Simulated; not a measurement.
## The hydrogen interstitial H_i (bond centre, by O) in La2O3 (P-3m1) at charge −1

Aim: the structure, spin and electronic states of H_i (bond centre, by O) in La2O3 (P-3m1) with charge −1. The model is a cell of 90 host atoms with 1 H put in.

Method: plane-wave PAW DFT, PBE; relaxation and single points of a defect supercell at fixed charge in a uniform background.

Report form: the programs' logs are mostly left out.

### Step 1. The structure

The cell holds 91 atoms: 36 La, 54 O and 1 H. Cell: a = 11.822 Å, b = 11.822 Å, c = 12.376 Å, α = 90.0°, β = 90.0°, γ = 120.0°. It derives from La2O3 (space group P-3m1). Nearest the centre at fractional (0.611, 0.722, 0.438): H91 at 0.00 Å, O90 at 1.37 Å, La51 at 1.37 Å, O44 at 2.44 Å, O84 at 2.44 Å, La47 at 3.02 Å, La87 at 3.02 Å, O60 at 3.10 Å. The cell carries charge −1.

Known beforehand: the electronic dielectric constant, (4.91, 4.91, 4.84), and the static one, (26.30, 26.30, 27.07), from a response run on this crystal (DFPT, PBEsol) at that run's own cell.

The cell's shortest repeat is 11.8 Å.

### Step 2. Relaxation, PBE

Random displacements of about 0.05 Å break the site symmetry at the start, so that the relaxation can reach a distorted minimum if there is one. Forces are taken at the zone centre alone. The cell holds 1 electron more than the neutral one, with a uniform background that keeps it neutral on the whole.

File qm1.relax_smeared/input.yaml:

```yaml
crystal:
  lattice:
    - [11.82171805, -9.0e-08, 0.0]
    - [-5.91085895, 10.23790819, 0.0]
    - [0.0, 0.0, 12.37571901]
  atoms:
    - { symbol: La, position: [0.22222222, 0.11111111, 0.37631461] }
    - { symbol: La, position: [0.11111111, 0.22222222, 0.12368539] }
[... 7 atom lines left out ...]
    - { symbol: O, position: [0.0, 0.0, 0.5] }
    - { symbol: La, position: [0.22222222, 0.44444444, 0.37631461] }
[... 1 atom line left out ...]
    - { symbol: O, position: [0.22222222, 0.44444444, 0.17734386] }
    - { symbol: O, position: [0.11111111, 0.55555556, 0.32265614] }
[... 3 atom lines left out ...]
    - { symbol: O, position: [0.22222222, 0.44444444, 0.67734386] }
[... 2 atom lines left out ...]
    - { symbol: La, position: [0.22222222, 0.77777778, 0.37631461] }
[... 2 atom lines left out ...]
    - { symbol: O, position: [0.11111111, 0.88888889, 0.32265614] }
[... 5 atom lines left out ...]
    - { symbol: O, position: [0.0, 0.66666667, 0.5] }
    - { symbol: La, position: [0.55555556, 0.11111111, 0.37631461] }
[... 2 atom lines left out ...]
    - { symbol: O, position: [0.44444444, 0.22222222, 0.32265614] }
[... 6 atom lines left out ...]
    - { symbol: La, position: [0.55555556, 0.44444444, 0.37631461] }
    - { symbol: La, position: [0.44444444, 0.55555556, 0.12368539] }
    - { symbol: O, position: [0.55555556, 0.44444444, 0.17734386] }
    - { symbol: O, position: [0.44444444, 0.55555556, 0.32265614] }
[... 2 atom lines left out ...]
    - { symbol: La, position: [0.44444444, 0.55555556, 0.62368539] }
    - { symbol: O, position: [0.55555556, 0.44444444, 0.67734386] }
    - { symbol: O, position: [0.44444444, 0.55555556, 0.82265614] }
    - { symbol: O, position: [0.33333333, 0.33333333, 0.5] }
    - { symbol: La, position: [0.55555556, 0.77777778, 0.37631461] }
    - { symbol: La, position: [0.44444444, 0.88888889, 0.12368539] }
    - { symbol: O, position: [0.55555556, 0.77777778, 0.17734386] }
    - { symbol: O, position: [0.44444444, 0.88888889, 0.32265614] }
[... 1 atom line left out ...]
    - { symbol: La, position: [0.55555556, 0.77777778, 0.87631461] }
    - { symbol: La, position: [0.44444444, 0.88888889, 0.62368539] }
    - { symbol: O, position: [0.55555556, 0.77777778, 0.67734386] }
[... 1 atom line left out ...]
    - { symbol: O, position: [0.33333333, 0.66666667, 0.5] }
    - { symbol: La, position: [0.88888889, 0.11111111, 0.37631461] }
[... 1 atom line left out ...]
    - { symbol: O, position: [0.88888889, 0.11111111, 0.17734386] }
    - { symbol: O, position: [0.77777778, 0.22222222, 0.32265614] }
[... 3 atom lines left out ...]
    - { symbol: O, position: [0.88888889, 0.11111111, 0.67734386] }
[... 1 atom line left out ...]
    - { symbol: O, position: [0.66666667, 0.0, 0.5] }
[... 1 atom line left out ...]
    - { symbol: La, position: [0.77777778, 0.55555556, 0.12368539] }
[... 1 atom line left out ...]
    - { symbol: O, position: [0.77777778, 0.55555556, 0.32265614] }
[... 2 atom lines left out ...]
    - { symbol: La, position: [0.77777778, 0.55555556, 0.62368539] }
[... 2 atom lines left out ...]
    - { symbol: O, position: [0.66666667, 0.33333333, 0.5] }
    - { symbol: La, position: [0.88888889, 0.77777778, 0.37631461] }
    - { symbol: La, position: [0.77777778, 0.88888889, 0.12368539] }
    - { symbol: O, position: [0.88888889, 0.77777778, 0.17734386] }
    - { symbol: O, position: [0.77777778, 0.88888889, 0.32265614] }
    - { symbol: O, position: [0.66666667, 0.66666667, 0.0] }
[... 1 atom line left out ...]
    - { symbol: La, position: [0.77777778, 0.88888889, 0.62368539] }
    - { symbol: O, position: [0.88888889, 0.77777778, 0.67734386] }
    - { symbol: O, position: [0.77777778, 0.88888889, 0.82265614] }
    - { symbol: O, position: [0.66666667, 0.66666667, 0.5] }
    - { symbol: H, position: [0.611111, 0.722222, 0.438441] }
  host:
    repeats: [3, 3, 2]
    atoms:
      - { symbol: La, position: [0.66666667, 0.33333333, 0.75262921] }
      - { symbol: La, position: [0.33333333, 0.66666667, 0.24737079] }
      - { symbol: O, position: [0.66666667, 0.33333333, 0.35468773] }
      - { symbol: O, position: [0.33333333, 0.66666667, 0.64531227] }
      - { symbol: O, position: [0.0, 0.0, 0.0] }
total_charge: -1
basis:
  ecutwfc: 420
  xc_grid: 2
hamiltonian:
  xc: pbe
  pseudopotentials: { kind: paw, paw: { folder: soft_1 } }
kpoints:
  mp_grid: { grid: [1, 1, 1] }
scf:
  occupations: { method: fermi_dirac, width: 0.01 }
  max_iter: 100
output:
  forces: true
  charged_corrections:
    epsilon: [4.91, 4.91, 4.84]
    static_epsilon: [26.3, 26.3, 27.07]
    defect_position: [0.611111, 0.722222, 0.438441]
relax:
  f_tol: 0.01
  max_steps: 80
  random_displacement: { amplitude: 0.05, seed: 9325 }
checkpoint:
  write: "../qm1.relax_smeared.run"
  compress: false
  write_wavefunctions: true
  write_every: 100000
```

Launch:

```console
dft run input.yaml --threads 4 --pin off --max-ram 11304MiB --backend cpu --events-out ev --progress --plain --runs-dir out
```

Wall time 6.4 min (4 threads of Arm Neoverse V1, shared host); peak memory 2.4 GiB.

Step by step:

```
step  energy less that of the first step (eV)  largest force component (eV/Å)
   1                                   0.0000                         11.9613
   2                                  -3.6138                          4.5736
   3                                  -5.0036                          2.2638
   4                                  -5.6468                          1.3354
   5                                  -5.9936                          0.4607
   6                                  -6.1246                          0.5227
   7                                  -6.2829                          0.8507
   8                                  -6.4475                          1.2652
   9                                  -6.9002                          2.0689
  10                                  -7.4488                          1.7812
  11                                  -7.9044                          1.0261
  12                                  -8.1465                          0.5062
  13                                  -8.2027                          0.2548
  14                                  -8.2438                          0.2058
  15                                  -8.2830                          0.2264
  16                                  -8.3142                          0.0803
  17                                  -8.3239                          0.0462
  18                                  -8.3250                          0.0172
  19                                  -8.3251                          0.0037
```

The atoms that moved most (Å, from the sites as typed, ahead of the random displacement, the mean shift of all atoms taken out):

```
atom      dx      dy      dz  length
 H91  -0.972   0.561   1.247   1.678
 O58   0.011  -0.006   0.382   0.382
 O90   0.247  -0.143  -0.053   0.290
 O60  -0.223  -0.139  -0.054   0.269
 O70   0.009   0.263  -0.053   0.268
 O53   0.010  -0.006  -0.190   0.190
La56   0.011  -0.006   0.160   0.160
La51   0.010  -0.006  -0.137   0.138
```

The largest force component ends at 0.0037 eV/Å, within the tolerance of 0.01 eV/Å. The energy fell by 8.33 eV, counted from the randomly displaced start.

Neighbours of H91 at the end:

```
atom  distance (Å)
 O58         2.091
La51         2.153
La47         2.436
La87         2.437
La57         2.439
 O90         2.601
 O60         2.602
 O70         2.602
```

### Step 3. Single point

This run also reports how far each state near the gap is spread.

File qm1.point/input.yaml:

```yaml
crystal:
  checkpoint: "../qm1.relax_smeared.run"
  host: checkpoint
total_charge: -1
basis:
  ecutwfc: 420
  xc_grid: 2
hamiltonian:
  xc: pbe
  pseudopotentials: { kind: paw, paw: { folder: soft_1 } }
kpoints:
  mp_grid: { grid: [1, 1, 1] }
scf:
  occupations: { method: fermi_dirac, width: 0.01 }
  max_iter: 100
output:
  forces: true
  eigenvalues: true
  charged_corrections:
    epsilon: [4.91, 4.91, 4.84]
    static_epsilon: [26.3, 26.3, 27.07]
    defect_position: [0.611111, 0.722222, 0.438441]
  eigenstates: { localisation: true }
  populations: true
  band_densities: [{ bands: [v1, v1] }, { bands: [c1, c1] }]
  write_density: true
  write_potential: true
  volumetric_format: npy
checkpoint:
  read: "../qm1.relax_smeared.run"
  write: "../qm1.point.run"
  compress: false
  write_wavefunctions: false
  write_every: 100000
```

The job ended after 22 s (4 threads; peak memory 2.1 GiB; 85 s of CPU time).

From eigenstates.tsv, first k-point; energies on the run's zero. The participation number counts the atoms that a state is spread over, of 91; bands count from 0.

```
spin  band  energy (eV)  occupation  participation  largest share on  share
both   355        9.337        2.00           40.5               O15   0.07
both   356        9.337        2.00           40.6               O25   0.06
both   357        9.369        2.00           31.2               O78   0.07
both   358        9.375        2.00           32.0               O50   0.08
both   359        9.375        2.00           31.9               O40   0.09
both   360       10.272        2.00            5.9               H91   0.35
both   361       13.242        0.00           74.7              La47   0.03
both   362       13.242        0.00           74.7              La87   0.03
both   363       13.383        0.00           61.6              La71   0.05
both   364       13.388        0.00           54.4              La87   0.04
both   365       13.388        0.00           54.4              La47   0.04
```

Under PBE at the zone centre alone, the highest filled state is spread over 6 of 91 atoms, and the lowest empty one, 2.97 eV above it, is spread over 75 of 91 atoms.

Valence electrons by atom (Löwdin), nearest atoms first, with the excess over far atoms of the same element, which can also hold differences between inequivalent host sites (the log counts sites from 0):

```
atom  distance from the centre (Å)  electrons  excess
La51                          1.45     10.243   0.079
 O90                          1.58      6.644   0.087
 H91                          1.68      1.134       -
 O44                          2.45      6.490  -0.067
 O84                          2.45      6.490  -0.067
La47                          3.00     10.144  -0.020
La87                          3.00     10.144  -0.020
La41                          3.11     10.154  -0.010
```

Smooth density of the highest filled band in the ac plane at fractional y = 0.722, through the centre.

Values in Å⁻³, 13 rows by 16 columns, each cell a mean:
```
0.00 0.00 0.00 0.00 0.00 0.00 0.00 0.00 0.01 0.00 0.00 0.00 0.00 0.00 0.00 0.00
0.00 0.00 0.00 0.00 0.00 0.00 0.00 0.01 0.01 0.01 0.00 0.00 0.00 0.00 0.00 0.00
0.00 0.00 0.00 0.00 0.00 0.00 0.00 0.00 0.02 0.01 0.00 0.00 0.00 0.00 0.00 0.00
0.00 0.00 0.00 0.00 0.00 0.00 0.00 0.00 0.03 0.01 0.00 0.00 0.00 0.00 0.00 0.00
0.00 0.00 0.00 0.00 0.00 0.00 0.00 0.00 0.03 0.01 0.00 0.00 0.00 0.00 0.00 0.00
0.00 0.00 0.00 0.00 0.00 0.00 0.00 0.03 0.11 0.05 0.00 0.00 0.00 0.00 0.00 0.00
0.00 0.00 0.00 0.00 0.00 0.01 0.01 0.02 0.10 0.04 0.01 0.01 0.00 0.00 0.00 0.00
0.00 0.00 0.00 0.00 0.00 0.00 0.00 0.01 0.02 0.01 0.00 0.00 0.00 0.00 0.00 0.00
0.00 0.00 0.00 0.00 0.00 0.00 0.00 0.00 0.01 0.01 0.00 0.00 0.00 0.00 0.00 0.00
0.00 0.00 0.00 0.00 0.00 0.00 0.00 0.00 0.00 0.00 0.00 0.00 0.00 0.00 0.00 0.00
0.00 0.00 0.00 0.00 0.00 0.00 0.00 0.00 0.00 0.00 0.00 0.00 0.00 0.00 0.00 0.00
0.00 0.00 0.00 0.00 0.00 0.00 0.00 0.00 0.00 0.00 0.00 0.00 0.00 0.00 0.00 0.00
0.00 0.00 0.00 0.00 0.00 0.00 0.00 0.00 0.00 0.00 0.00 0.00 0.00 0.00 0.00 0.00
```
Columns run along a (11.8 Å), rows up along c (12.4 Å).

Smooth density of the lowest empty band in the ac plane at fractional y = 0.722, through the centre.

Ten steps, logarithmic in the rise over the least value, from '0' (0.04 × 1e-3 Å⁻³) to '9' (6.79 × 1e-3 Å⁻³), each cell a mean:
```
000123344320012467753100123443310
332225553233344468753443322555412
666776777777778987898777777776677
888999899988889987899888899989998
888988668888888754467888888767898
888875335788887446546788876424678
888764444688987479955899875354578
998744774689998569857899874576368
888633653579998645457899863465357
666423431357776521246777641343235
221013432012332101002332101343201
000123443322210122210012223343210
000123444222112344432112223444310
333224543222110366651112222455323
667777777776665567755666678777777
878899999988888998899888899999998
888887668888889985799988888766888
777764225788888751478888876313567
777643433678887633357888874243357
887635873688987458746899873587357
777524763578886368745788863476346
665323431356664146522566641244224
221002331012210134420122200233101
000012333221112345542111123332110
```
Columns run along a (11.8 Å), rows up along c (12.4 Å).

Valence density in the ac plane at fractional y = 0.722, through the centre. It is the smooth field of the valence electrons, not physical close to the nuclei.

Ten even steps from '0' (0.0 e/Å³) to '9' (1.9 e/Å³), each cell a mean:
```
673100110125521112211145310111012
111124543111111256641011112454311
000147875200001478852000013787520
000136774100000256531000003677410
000012331000000012110000001233100
000000110000000013210000000011000
000002331000000149730000001233100
000014973100000147520000001597200
000012442000000011100000001353100
000000100000000000000000000010000
221000000011100011100011100000001
894100000134310011100024420000013
673101111134210001100024321111012
111124553111000134320001112455311
000147875200001378752000014788520
000036774100001377752000003677410
000012321000000134420000001232100
000000110000000001100000000011000
000002331000000012210000000233100
000015983000000148720000001598300
000013542000000147620000001354200
000000100000000011100000000010000
221000000012210000000012100000001
784100000136631000000257410000013
```
Columns run along a (11.8 Å), rows up along c (12.4 Å).

[end of part 1 of 2]

[Logs are printed without paths, hosts, clocks, repeated set-up lines and the standing remarks that a program may print on its own settings, such as how far it seeks lower states.]

[Hosts, paths, dates, database ids (printed as entryN), source tags and the programs' standing remarks are cut or masked in the printed files.]

[A defect's name tells the site on which it was built; relaxed atoms can leave that site.]

[For some hosts the program warned that the k-mesh of the response run may be too coarse for force constants and the static dielectric constant; such warnings are not shown here.]
